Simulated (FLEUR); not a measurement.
## EuSe: one coupling from two orders, and a test

Aim: get Heisenberg couplings of EuSe from the energies of collinear orders, with pencil and paper, and test them on an order left out of the fit.

Main program and level: FLEUR MaX-R8.1; PBE with U = 6 eV on Eu f; all-electron FLAPW, Dirac cores, scalar-relativistic bands.

**1. Starting point**

Symmetry: Fm-3m, No. 225, cubic system. The conventional cell has a = 6.191 Å, b = 6.191 Å, c = 6.191 Å, α = 90.00°, β = 90.00°, γ = 90.00°. Eu has 6 Se at 3.10 Å nearest. Nearest to Se lie 6 Eu at 3.10 Å. Farther neighbours and most contacts between anions are not listed.

**2. The parallel order**

All energies count from this run. The U counters the self-interaction that shrinks the moments of a localised shell.

The file n_mmp_mat seeds the f occupations with whole cubic orbitals by Hund's first rule, so that the U acts from the first pass. inpgen writes inp.xml from crystal.txt; cutoffs, mixing, functional, smearing and local orbitals are then set in the file. The k list default-1 (kpts.xml, not shown) is a Γ-centred 6×6×6 mesh; where the ranks do not divide the number of points, some are split in two of half the weight.

File inp.xml:

```
<?xml version="1.0" encoding="UTF-8" standalone="no"?>
<fleurInput fleurInputVersion="0.39">
   <comment>
      EuSe
   </comment>
   <calculationSetup>
      <cutoffs Kmax="3.6" Gmax="10.8" GmaxXC="10.8" numbands="0"/>
      <scfLoop itmax="120" minDistance="0.0001" maxIterBroyd="15" imix="Anderson" alpha="0.05" precondParam="0.0" spinf="2.0" sdNocoIR="T"/>
      <coreElectrons ctail="T" frcor="F" kcrel="0" coretail_lmax="0"/>
      <xcFunctional name="pbe" relativisticCorrections="F"/>
      <magnetism jspins="2"/>
      <soc l_soc="F" theta="0.0" phi="0.0" spav="F"/>
      <expertModes spex="0" secvar="F"/>
      <geometryOptimization l_f="F" forcealpha="1.0" forcemix="BFGS" epsdisp="0.00001" epsforce="0.00001"/>
      <ldaU l_linMix="F" mixParam="0.05" spinf="1.0"/>
   </calculationSetup>
   <cell>
      <bzIntegration valenceElectrons="33.0" mode="hist" fermiSmearingEnergy="0.00183747">
         <kPointListSelection listName="default-1"/>
         <xi:include xmlns:xi="http://www.w3.org/2001/XInclude" href="kpts.xml"> </xi:include>
      </bzIntegration>
      <xi:include xmlns:xi="http://www.w3.org/2001/XInclude" href="sym.xml"> </xi:include>
      <bulkLattice scale="1.0">
         <bravaisMatrix>
            <row-1>    0.0000000000000000     5.8496472186992996     5.8496472186992996</row-1>
            <row-2>    5.8496472186992996     0.0000000000000000     5.8496472186992996</row-2>
            <row-3>    5.8496472186992996     5.8496472186992996     0.0000000000000000</row-3>
         </bravaisMatrix>
      </bulkLattice>
   </cell>
   <atomSpecies>
      <species name="Europium (7.000" element="Eu" atomicNumber="63">
         <mtSphere radius="2.8" gridPoints="925" logIncrement="0.014"/>
         <atomicCutoffs lmax="10" lnonsphr="8"/>
         <electronConfig flipSpins="F">
            <coreConfig>(1s1/2) (2s1/2) (2p1/2) (2p3/2) (3s1/2) (3p1/2) (3p3/2) (4s1/2) (3d3/2) (3d5/2) (4p1/2) (4p3/2) (4d3/2) (4d5/2)</coreConfig>
            <valenceConfig>(5s1/2) (5p1/2) (5p3/2) (6s1/2) (4f5/2) (4f7/2)</valenceConfig>
            <stateOccupation state="(4f5/2)" spinUp="3.0" spinDown="0.0"/>
            <stateOccupation state="(4f7/2)" spinUp="4.0" spinDown="0.0"/>
         </electronConfig>
         <energyParameters s="6" p="6" d="5" f="4"/>
         <ldaU l="3" U="6.0" J="0.0" l_amf="F"/>
         <lo type="SCLO" l="0" n="5" eDeriv="0"/>
         <lo type="SCLO" l="1" n="5" eDeriv="0"/>
      </species>
      <species name="Selenium (Se)" element="Se" atomicNumber="34">
         <mtSphere radius="2.8" gridPoints="925" logIncrement="0.014"/>
         <atomicCutoffs lmax="10" lnonsphr="8"/>
         <electronConfig flipSpins="F">
            <coreConfig>(1s1/2) (2s1/2) (2p1/2) (2p3/2) (3s1/2) (3p1/2) (3p3/2)</coreConfig>
            <valenceConfig>(4s1/2) (3d3/2) (3d5/2) (4p1/2) (4p3/2)</valenceConfig>
            <stateOccupation state="(4p1/2)" spinUp="0.666667" spinDown="0.666667"/>
            <stateOccupation state="(4p3/2)" spinUp="1.333333" spinDown="1.333333"/>
         </electronConfig>
         <energyParameters s="4" p="4" d="3" f="4"/>
      </species>
   </atomSpecies>
   <atomGroups>
      <atomGroup species="Europium (7.000">
         <relPos label="                   1">.0000000000 .0000000000 .0000000000</relPos>
         <force calculate="T" relaxXYZ="TTT"/>
      </atomGroup>
      <atomGroup species="Selenium (Se)">
         <relPos label="                   2">1.000/2.000 1.000/2.000 1.000/2.000</relPos>
         <force calculate="T" relaxXYZ="TTT"/>
      </atomGroup>
   </atomGroups>
   <output dos="F" band="F" slice="F">
      <bandDOS minEnergy="-.5*Htr" maxEnergy="0.5*Htr" sigma="0.015" storeEVData="T"/>
      <plotting iplot="0" polar="F">
         <plot TwoD="T" vec1="  1.0  0.0  0.0" vec2="  0.0  1.0  0.0" vec3="  0.0  0.0  1.0" zero="  0.0  0.0  0.0" file="plot"/>
      </plotting>
      <moessbauerParams electricFieldGradient="F" isomerShift="F" coreHyperfine="F" valenceHyperfine="F"/>
   </output>
</fleurInput>
```

File crystal.txt:

```
EuSe
&input film=F cartesian=F /
0.00000000000  3.09550000000  3.09550000000
3.09550000000  0.00000000000  3.09550000000
3.09550000000  3.09550000000  0.00000000000
1.8897261246
1.0 1.0 1.0

2
63 0.00000000000  0.00000000000  0.00000000000 : 7.000
34 0.50000000000  0.50000000000  0.50000000000

&kpt div1=6 div2=6 div3=6 gamma=T /
```

Launch:

```
> OMP_NUM_THREADS=1 inpgen -f crystal.txt > inpgen.log  # inp.xml is then edited as shown
> OMP_NUM_THREADS=1 mpirun -n 4 fleur_MPI > fleur.log
```

The log of the run:

```text
Welcome to FLEUR        (www.flapw.de)
      MaX-Release 8.1          (www.max-centre.eu)

 ========== k-point set info ==========
 Selected k-point list: default-1
 k-point list type: mesh
 6 x 6 x 6
 Number of k points: 16

 [... set-up left out ...]
 Iteration:     1   Distance:       5.02314462 me/bohr^3
 Iteration:     2   Distance:       4.60719563 me/bohr^3
 Iteration:     3   Distance:       2.27424795 me/bohr^3
 Iteration:     4   Distance:       1.06491473 me/bohr^3
 Iteration:     5   Distance:       0.95018841 me/bohr^3
[...]
[... left out ...]
            <freeEnergy value="-13282.8535818324"/>
            <extrapolationTo0K value="-13282.8535818324"/>
         </totalEnergy>
         [... left out ...]
         <ldaUDensityMatrixConvergence>
            <distance spin="1" distance="0.000001"/>
            <distance spin="2" distance="0.000000"/>
         </ldaUDensityMatrixConvergence>
         <densityConvergence units="me/bohr^3">
            <chargeDensity spin="1" distance="0.0000473118"/>
            <chargeDensity spin="2" distance="0.0000453568"/>
            <overallChargeDensity distance="0.0000914829"/>
            <spinDensity distance="0.0000149057"/>
         </densityConvergence>
      </iteration>
```

Wall time 10 s (4 MPI ranks of Intel Xeon 6975P-C (Granite Rapids), shared host); peak memory 0.25 GiB; 40 s of CPU time.

Spin moment in the muffin-tin sphere by atom:

```tsv
atom	spin moment in the muffin-tin sphere (μB)
Eu1	6.96
Se2	-0.06
```

This step gave:

```yaml
free_energy: -361444.8593 eV
program_s_band_gap_on_this_mesh_in_a_metal_only_a_level_spacing: 1.587 eV
magnetization: 7 μB
final_state: ferromagnetic, with opposed induced moments
```

After 16 cycles the largest moment stands at 6.96 μB.

**3. The orders used for the fit**

The other orders were run with the same settings, on meshes that hold the same points. Free energies are divided by the number of Eu atoms; q is in fractions of the reciprocal vectors of the first run's cell.

```tsv
order	atoms	mesh	free energy (eV)	eV per Eu	largest moment (μB)
F +	2	6×6×6	-361444.8593	-361444.8593	6.96
AF q=(0,0,1/2) +-	4	6×6×3	-722889.7215	-361444.8607	6.97
```

**4. Counting neighbours**

With E = −Σ J e_i·e_j over ordered pairs of unit vectors, turning a neighbour from parallel to opposed costs 2J a Eu atom. So an order lies 2 Σ n J over the parallel one, n being the opposed neighbours in each shell.

```tsv
shell	distance (Å)	neighbours	opposed in AF q=(0,0,1/2) +-	opposed in AF q=(0,1/2,1/2) +-
J1	4.38	12	6	8
J2	6.19	6	6	0
```

Only J1 is kept.

**5. Solving**

```
2 × 6 × J1 = -1.5 meV    (AF q=(0,0,1/2) +-)
J1 = -0.12 meV
```

**6. The test**

The couplings now give the orders that were left out:

```
2 × 8 × (-0.12) = -1.9 meV    (AF q=(0,1/2,1/2) +-)
```

The runs themselves:

```tsv
order	atoms	mesh	free energy (eV)	eV per Eu	largest moment (μB)	over the parallel order (meV)	foretold (meV)
AF q=(0,1/2,1/2) +-	4	6×3×6	-722889.7145	-361444.8572	6.96	+2.0	-1.9
```

**7. One more shell**

One try is to add the next shell, though changing moments can also cause the miss. Both differences then fix both couplings, and no order is left for a test.

```
2 × 6 × J1 + 2 × 6 × J2 = -1.5 meV    (AF q=(0,0,1/2) +-)
2 × 8 × J1 = +2.0 meV    (AF q=(0,1/2,1/2) +-)
J1 = +0.12 meV
J2 = -0.25 meV
```

**8. What came out**

```yaml
effective_coupling_of_the_reversed_pairs_counted_on_j1_eu_eu_at_4p38_a: -0.12 meV
largest_miss_on_the_orders_left_out: 3.9 meV
j1_with_two_shells: 0.12 meV
j2_with_two_shells: -0.25 meV
```

What this shows: The model misses the order left out by 3.9 meV, 196 % of the largest distance from the parallel order, so it fails: these couplings alone don't describe the crystal. With the next shell added the couplings are J1 = +0.12 and J2 = -0.25 meV, untested. The largest moments of the orders differ by 0.13 % of the greatest. One difference fixes one number: it sums all reversed shells and need not be the coupling of the nearest one, even in sign. The f shell is half filled, so the spin-only picture is fair.

[Logs and program files are shortened in this print: banners, set-up blocks, solver, clock and traceback lines can be left out without a mark of their own.]

[Logs are printed without paths, hosts, clocks, repeated set-up lines and the standing remarks that a program may print on its own settings, such as how far it seeks lower states.]

[Hosts, paths, dates, database ids (printed as entryN), source tags and the programs' standing remarks are cut or masked in the printed files.]

[Where a cell is said to come from a database of computed structures, the database is the Materials Project.]
